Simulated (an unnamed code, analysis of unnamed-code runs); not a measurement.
## monolayer ZrSe3 with Te_Se

Question: what does Te_Se cost in monolayer ZrSe3, which spin state does it take, and where do its states lie against the vacuum level? Model: a cell of 48 host atoms with 1 Se taken out and 1 Te put in, with vacuum above and below.

Program: the unnamed code. Level of theory: plane-wave PAW DFT, PBE; supercells relaxed in a periodic cell with vacuum, the primitive cell and the final single points with the Coulomb interaction cut along the normal. Results are calculated unless marked as measured.

Report form: the programs' logs are mostly left out.

## (1) Set-up

The cell holds 48 atoms: 12 Zr, 35 Se and 1 Te. Its edges and angles: a = 11.340 Å, b = 10.969 Å, c = 39.000 Å, α = 90.0°, β = 90.0°, γ = 90.0°. It derives from ZrSe3 (ZrSe3 monolayer (from P2_1/m)), repeated 3×2×1. Vacuum lies along c. Nearest the centre at fractional (0.500, 0.500, 0.513): Te20 at 0.00 Å, Zr41 at 2.75 Å, Zr25 at 2.75 Å, Zr18 at 2.91 Å, Zr26 at 2.91 Å, Se43 at 3.49 Å, Se27 at 3.49 Å, Se35 at 3.49 Å.

Coordinates:

```xyz
48
Lattice="11.3398 0.0000 0.0000 0.0000 10.9693 0.0000 0.0000 0.0000 39.0000" Properties=species:S:1:pos:R:3
Zr    0.0000   -0.0025   18.0170
Zr    1.8900    2.7400   20.9830
Se    0.0000    2.7399   18.9853
Se    1.8900    5.4822   20.0147
Se    0.0000    3.9273   22.6122
Se    1.8900    4.2948   16.3878
Se    0.0000    1.5528   22.6124
Se    1.8900    1.1847   16.3876
Zr    0.0000    5.4821   18.0170
Zr    1.8900    8.2246   20.9830
Se    0.0000    8.2245   18.9853
Se    1.8900   10.9669   20.0147
Se    0.0000    9.4120   22.6122
Se    1.8900    9.7794   16.3878
Se    0.0000    7.0374   22.6124
Se    1.8900    6.6693   16.3876
Zr    3.7799   -0.0025   18.0170
Zr    5.6699    2.7400   20.9830
Se    3.7799    2.7399   18.9853
Te    5.6699    5.4822   20.0147
Se    3.7799    3.9273   22.6122
Se    5.6699    4.2948   16.3878
Se    3.7799    1.5528   22.6124
Se    5.6699    1.1847   16.3876
Zr    3.7799    5.4821   18.0170
Zr    5.6699    8.2246   20.9830
Se    3.7799    8.2245   18.9853
Se    5.6699   10.9669   20.0147
Se    3.7799    9.4120   22.6122
Se    5.6699    9.7794   16.3878
Se    3.7799    7.0374   22.6124
Se    5.6699    6.6693   16.3876
Zr    7.5599   -0.0025   18.0170
Zr    9.4499    2.7400   20.9830
Se    7.5599    2.7399   18.9853
Se    9.4499    5.4822   20.0147
Se    7.5599    3.9273   22.6122
Se    9.4499    4.2948   16.3878
Se    7.5599    1.5528   22.6124
Se    9.4499    1.1847   16.3876
Zr    7.5599    5.4821   18.0170
Zr    9.4499    8.2246   20.9830
Se    7.5599    8.2245   18.9853
Se    9.4499   10.9669   20.0147
Se    7.5599    9.4120   22.6122
Se    9.4499    9.7794   16.3878
Se    7.5599    7.0374   22.6124
Se    9.4499    6.6693   16.3876
```

The cell's shortest repeat is 11.0 Å.

## (2) The perfect sheet

One layer is cut from the bulk crystal and relaxed, atoms and in-plane cell, with the Coulomb interaction cut along the normal so that the layer doesn't feel its images.

Contents of cell/input.yaml:

```yaml
crystal:
  lattice:
    - [3.7488, 0.0, 0.0]
    - [0.0, 5.4109, 0.0]
    - [0.0, 0.0, 30.198726]
  atoms:
    - { symbol: Zr, position: [0.0, 0.0, 0.4516295] }
    - { symbol: Zr, position: [0.5, 0.4991099, 0.5483705] }
    - { symbol: Se, position: [0.0, 0.4998244, 0.4832564] }
    - { symbol: Se, position: [0.5, 0.9992855, 0.5167436] }
    - { symbol: Se, position: [0.0, 0.7194839, 0.6010819] }
    - { symbol: Se, position: [0.5, 0.779626, 0.3989181] }
    - { symbol: Se, position: [0.0, 0.2863478, 0.6026322] }
    - { symbol: Se, position: [0.5, 0.2127621, 0.3973678] }
  periodic: [true, true, false]
basis:
  ecutwfc: 420
  xc_grid: 2
hamiltonian:
  xc: pbe
kpoints:
  mp_grid: { grid: [9, 6, 1] }
scf:
  occupations: { method: fermi_dirac, width: 0.02 }
  max_iter: 100
relax:
  f_tol: 0.005
  max_steps: 60
  cell: {}
output:
  forces: true
checkpoint:
  write: "../cell.run"
  compress: false
  write_wavefunctions: false
  write_every: 100000
```

Launch:

```bash
$ dft run input.yaml --threads 4 --pin off --max-ram 10362MiB --backend cpu --events-out ev --progress --plain --runs-dir out
```

The job ended after 2.3 min (4 threads of Arm Neoverse V1, shared host; peak memory 1.9 GiB).

The in-plane vectors went from 3.749 and 5.411 Å, as in the bulk, to 3.780 and 5.485 Å; the layer is 6.22 Å thick between its outer atoms.

## (3) Does the sheet stay flat and symmetric?

The defect-free supercell is relaxed from atoms displaced by 0.08 Å at random. A buckling or a charge-density wave of the sheet itself would otherwise be counted to the defect.

Contents of pristine.relax/input.yaml:

```yaml
crystal:
  lattice:
    - [11.3398341502, 0.0, 0.0]
    - [0.0, 10.9692877825, 0.0]
    - [0.0, 0.0, 18.0]
  atoms:
    - { symbol: Zr, position: [0.0, -0.0002296476, 0.4176137709] }
    - { symbol: Zr, position: [0.1666666667, 0.2497845976, 0.5823862291] }
    - { symbol: Se, position: [0.0, 0.2497753686, 0.4714029693] }
    - { symbol: Se, position: [0.1666666667, 0.4997795814, 0.5285970307] }
[... 38 atom lines left out ...]
    - { symbol: Se, position: [0.6666666667, 0.7497753686, 0.4714029693] }
    - { symbol: Se, position: [0.8333333333, 0.9997795814, 0.5285970307] }
    - { symbol: Se, position: [0.6666666667, 0.8580293393, 0.672901398] }
    - { symbol: Se, position: [0.8333333333, 0.8915256107, 0.327098602] }
    - { symbol: Se, position: [0.6666666667, 0.6415553836, 0.6729138277] }
    - { symbol: Se, position: [0.8333333333, 0.6079995664, 0.3270861723] }
basis:
  ecutwfc: 420
  xc_grid: 2
hamiltonian:
  xc: pbe
kpoints:
  mp_grid: { grid: [2, 2, 1] }
scf:
  occupations: { method: fermi_dirac, width: 0.01 }
  max_iter: 100
output:
  forces: true
relax:
  f_tol: 0.015
  max_steps: 100
  random_displacement: { amplitude: 0.08, seed: 5568 }
```

The job ended after 6.8 min (4 threads; peak memory 5.7 GiB).

A first try of the k-points missed the dense mesh's energy by 63 meV an atom, so the mesh was refined. At a 2×2×1 Γ-centred mesh the symmetric supercell lies within 3 meV an atom of the primitive cell's dense mesh.

It returns to the energy of the symmetric cell, so the symmetric sheet is kept as the host.

## (4) Band edges against the vacuum level

With the interaction cut along the normal, the potential far from the sheet is the zero of energy, so band edges and defect states of different cells share one scale, as long as a cell has no dipole along the normal.

Contents of host/input.yaml:

```yaml
crystal:
  lattice:
    - [3.7799447167, 0.0, 0.0]
    - [0.0, 5.4846438913, 0.0]
    - [0.0, 0.0, 39.0]
  atoms:
    - { symbol: Zr, position: [0.0, -0.0004592952, 0.4619755866] }
    - { symbol: Zr, position: [0.5, 0.4995691952, 0.5380244134] }
    - { symbol: Se, position: [0.0, 0.4995507372, 0.4868013705] }
    - { symbol: Se, position: [0.5, 0.9995591628, 0.5131986295] }
    - { symbol: Se, position: [0.0, 0.7160586786, 0.5798006452] }
    - { symbol: Se, position: [0.5, 0.7830512214, 0.4201993548] }
    - { symbol: Se, position: [0.0, 0.2831107673, 0.579806382] }
    - { symbol: Se, position: [0.5, 0.2159991327, 0.420193618] }
  periodic: [true, true, false]
basis:
  ecutwfc: 420
  xc_grid: 2
hamiltonian:
  xc: pbe
kpoints:
  mp_grid: { grid: [6, 4, 1] }
  band_path: { path: [VBM, CBM], npoints: 1 }
scf:
  occupations: { method: fixed }
  max_iter: 100
output:
  forces: true
  eigenvalues: true
  write_potential: true
  volumetric_format: npy
```

Wall time 58 s (4 threads); peak memory 1.9 GiB.

The band edges were searched for over the zone, on the density of this mesh. The valence top lies 5.31 eV and the conduction bottom 4.80 eV below the vacuum level: a gap of 0.51 eV.

## (5) Relaxing the neutral defect

Atoms start from random displacements, so no symmetry is imposed. The relaxation runs in a plain periodic cell, 20 Å high against 39 Å with the cut-off, with 14 Å between the perfect sheet and its image; that is cheaper, but a defect with a dipole feels the field of its images there.

Contents of q0.relax/input.yaml:

```yaml
crystal:
  lattice:
    - [11.33983415, 0.0, 0.0]
    - [0.0, 10.96928778, 0.0]
    - [0.0, 0.0, 20.0]
  atoms:
    - { symbol: Zr, position: [0.0, -0.00022965, 0.42585239] }
    - { symbol: Zr, position: [0.16666667, 0.2497846, 0.57414761] }
    - { symbol: Se, position: [0.0, 0.24977537, 0.47426267] }
    - { symbol: Se, position: [0.16666667, 0.49977958, 0.52573733] }
    - { symbol: Se, position: [0.0, 0.35802934, 0.65561126] }
    - { symbol: Se, position: [0.16666667, 0.39152561, 0.34438874] }
    - { symbol: Se, position: [0.0, 0.14155538, 0.65562244] }
    - { symbol: Se, position: [0.16666667, 0.10799957, 0.34437756] }
[... 36 atom lines left out ...]
    - { symbol: Se, position: [0.66666667, 0.85802934, 0.65561126] }
    - { symbol: Se, position: [0.83333333, 0.89152561, 0.34438874] }
    - { symbol: Se, position: [0.66666667, 0.64155538, 0.65562244] }
    - { symbol: Se, position: [0.83333333, 0.60799957, 0.34437756] }
basis:
  ecutwfc: 420
  xc_grid: 2
hamiltonian:
  xc: pbe
kpoints:
  mp_grid: { grid: [2, 2, 1] }
scf:
  occupations: { method: fixed }
  max_iter: 100
output:
  forces: true
relax:
  f_tol: 0.02
  max_steps: 80
  random_displacement: { amplitude: 0.08, seed: 5518 }
```

Run time: 8 min. Hardware: 4 threads; peak memory 6.3 GiB.

In the next tables energies count from the displaced start, and moves from the positions in the input.

Relaxation path:

| step | energy less that of the first step (eV) | largest force component (eV/Å) |
| --- | --- | --- |
| 1 | 0.0000 | 1.7221 |
| 2 | -1.0301 | 0.8323 |
| 3 | -1.3006 | 0.1358 |
| 4 | -1.3166 | 0.0285 |
| 5 | -1.3181 | 0.0049 |

The atoms that moved most (Å, from the sites as typed, ahead of the random displacement, the mean shift of all atoms taken out):

| atom | dx | dy | dz | length |
| --- | --- | --- | --- | --- |
| Zr26 | 0.000 | 0.095 | 0.073 | 0.120 |
| Zr18 | 0.000 | -0.094 | 0.072 | 0.119 |
| Te20 | 0.000 | 0.001 | 0.112 | 0.112 |
| Zr41 | 0.036 | 0.001 | -0.076 | 0.084 |
| Zr25 | -0.036 | 0.001 | -0.076 | 0.084 |
| Se29 | -0.056 | 0.040 | 0.039 | 0.079 |
| Se45 | 0.055 | 0.040 | 0.039 | 0.079 |
| Se23 | -0.055 | -0.040 | 0.038 | 0.078 |

The atoms nearest to the centre after the run:

| atom | distance (Å) |
| --- | --- |
| Te20 | 0.112 |
| Zr25 | 2.827 |
| Zr41 | 2.834 |
| Zr26 | 3.017 |
| Zr18 | 3.026 |
| Se27 | 3.470 |
| Se43 | 3.474 |
| Se19 | 3.477 |
| Se35 | 3.483 |

With the common shift of the atoms taken out, the largest displacement is 0.12 Å, and the sheet with its defect is 0.09 Å thicker than the perfect one.

## (6) Energies and states on the vacuum scale

Single points with the cut-off give energies without the images along the normal, and levels against the vacuum; the images in the plane remain.

The cell differs from the one that the last finished run ended in (c 20.000 → 39.000 Å).

Contents of q0.point.pbe/input.yaml:

```yaml
crystal:
  lattice:
    - [11.33983415, 0.0, 0.0]
    - [0.0, 10.96928778, 0.0]
    - [0.0, 0.0, 39.0]
  atoms:
    - { symbol: Zr, position: [0.00042047, -0.0007255, 0.46193196] }
    - { symbol: Zr, position: [0.16729049, 0.24878095, 0.53775961] }
[... 15 atom lines left out ...]
    - { symbol: Zr, position: [0.50041573, 0.24069277, 0.53984718] }
[... 1 atom line left out ...]
    - { symbol: Te, position: [0.50045871, 0.4993558, 0.51605981] }
[... 4 atom lines left out ...]
    - { symbol: Zr, position: [0.33062022, 0.49933928, 0.45999659] }
    - { symbol: Zr, position: [0.50044235, 0.7579667, 0.53988496] }
    - { symbol: Se, position: [0.33492791, 0.74932569, 0.48702538] }
[... 13 atom lines left out ...]
    - { symbol: Zr, position: [0.67027536, 0.49933789, 0.45999877] }
[... 6 atom lines left out ...]
    - { symbol: Se, position: [0.83622735, 0.60760613, 0.41895253] }
  periodic: [true, true, false]
basis:
  ecutwfc: 420
  xc_grid: 2
hamiltonian:
  xc: pbe
kpoints:
  mp_grid: { grid: [2, 2, 1] }
scf:
  occupations: { method: fixed }
  max_iter: 100
output:
  forces: true
  eigenvalues: true
  eigenstates: { localisation: true }
  populations: true
  dos: { e_range: [-4, 4], de: 0.05, method: smearing }
checkpoint:
  write: "../q0.point.pbe.run"
  compress: false
  write_wavefunctions: false
  write_every: 100000
```

Run time: 7.5 min. Hardware: 4 threads; peak memory 8.8 GiB; 29 min of CPU time.

With the cut-off the largest force on the relaxed structure is 0.006 eV/Å, so the structure stays at rest.

From eigenstates.tsv, first k-point; energies on the run's zero. The participation number counts the atoms that a state is spread over, of 48; bands count from 0.

| spin | band | energy (eV) | occupation | participation | largest share on | share |
| --- | --- | --- | --- | --- | --- | --- |
| both | 354 | -5.957 | 2.00 | 35.7 | Se16 | 0.04 |
| both | 355 | -5.868 | 2.00 | 34.0 | Se5 | 0.04 |
| both | 356 | -5.641 | 2.00 | 27.6 | Se27 | 0.05 |
| both | 357 | -5.571 | 2.00 | 26.7 | Se28 | 0.08 |
| both | 358 | -5.338 | 2.00 | 26.1 | Te20 | 0.07 |
| both | 359 | -5.167 | 2.00 | 21.2 | Te20 | 0.11 |
| both | 360 | -4.800 | 0.00 | 17.6 | Se40 | 0.08 |
| both | 361 | -4.751 | 0.00 | 11.9 | Se21 | 0.12 |
| both | 362 | -4.748 | 0.00 | 18.2 | Se13 | 0.09 |
| both | 363 | -4.744 | 0.00 | 10.5 | Se46 | 0.11 |
| both | 364 | -4.736 | 0.00 | 7.8 | Se30 | 0.18 |

Under PBE at the first k-point of a 2×2×1 Γ-centred mesh, the highest filled state is spread over 21 of 48 atoms, and the lowest empty one, 0.37 eV above it, is spread over 18 of 48 atoms.

Valence electrons by atom (Löwdin), nearest atoms first, with the excess over far atoms of the same element, which can also hold differences between inequivalent host sites (the log counts sites from 0):

| atom | distance from the centre (Å) | electrons | excess |
| --- | --- | --- | --- |
| Te20 | 0.11 | 16.059 | - |
| Zr25 | 2.83 | 11.365 | 0.040 |
| Zr41 | 2.83 | 11.366 | 0.040 |
| Zr26 | 3.02 | 11.378 | 0.053 |
| Zr18 | 3.03 | 11.379 | 0.053 |
| Se27 | 3.47 | 16.350 | 0.204 |
| Se43 | 3.47 | 16.350 | 0.204 |
| Se19 | 3.48 | 16.350 | 0.204 |

Formation energy from total energies, with Se (trigonal (grey) selenium) and Te (trigonal tellurium) as references:

| total moment (μB) | formation energy (eV) |
| --- | --- |
| 0 | 0.82 |

At the limits that the elements set: 0.82 eV (Se-rich) and -0.60 eV (Zr-rich); other compounds of these elements are not counted.

## (7) Results

| Property | Result |
| --- | --- |
| valence top of the perfect sheet below vacuum | 5.31 eV |
| gap of the perfect sheet (PBE) | 0.51 eV |
| largest displacement, common shift taken out | 0.12 Å |
| atoms nearest to the centre | Te 0.11, Zr 2.83, Zr 2.83, Zr 3.02, Zr 3.03, Se 3.47, Se 3.47, Se 3.48, Se 3.48 Å |
| formation energy, elements as references (PBE) | 0.82 eV |
| moment of the lowest state among those obtained | 0 μB |
| levels over 0.1 eV inside the gap, on about a quarter of the atoms or fewer | 0 |
| further levels over 0.1 eV inside the gap, spread wider | 1 |

**Reading.** Under PBE the neutral defect costs 0.82 eV against the perfect sheet and the elements' reference phases, without spin polarisation, the only state obtained. At the first k-point no level inside the gap and clear of its edges is confined to about a quarter of the atoms or fewer. 1 more level lies inside the gap, spread over more atoms. What this leaves open: the images lie 11.0 Å apart in the plane; semilocal functionals make the gap too small and spread bound carriers; Kohn–Sham levels are not transition levels, and excitons, strong in sheets, are left out; spin–orbit coupling, which matters for the heavy atoms here, is left out; a free-standing sheet, no substrate.

[Logs are printed without paths, hosts, clocks, repeated set-up lines and the standing remarks that a program may print on its own settings, such as how far it seeks lower states.]

[Hosts, paths, dates, database ids (printed as entryN), source tags and the programs' standing remarks are cut or masked in the printed files.]

[Maps of the electrostatic potential energy from the unnamed code leave out the sawtooth potential of an applied field or a dipole correction, so their vacuum need not be flat.]
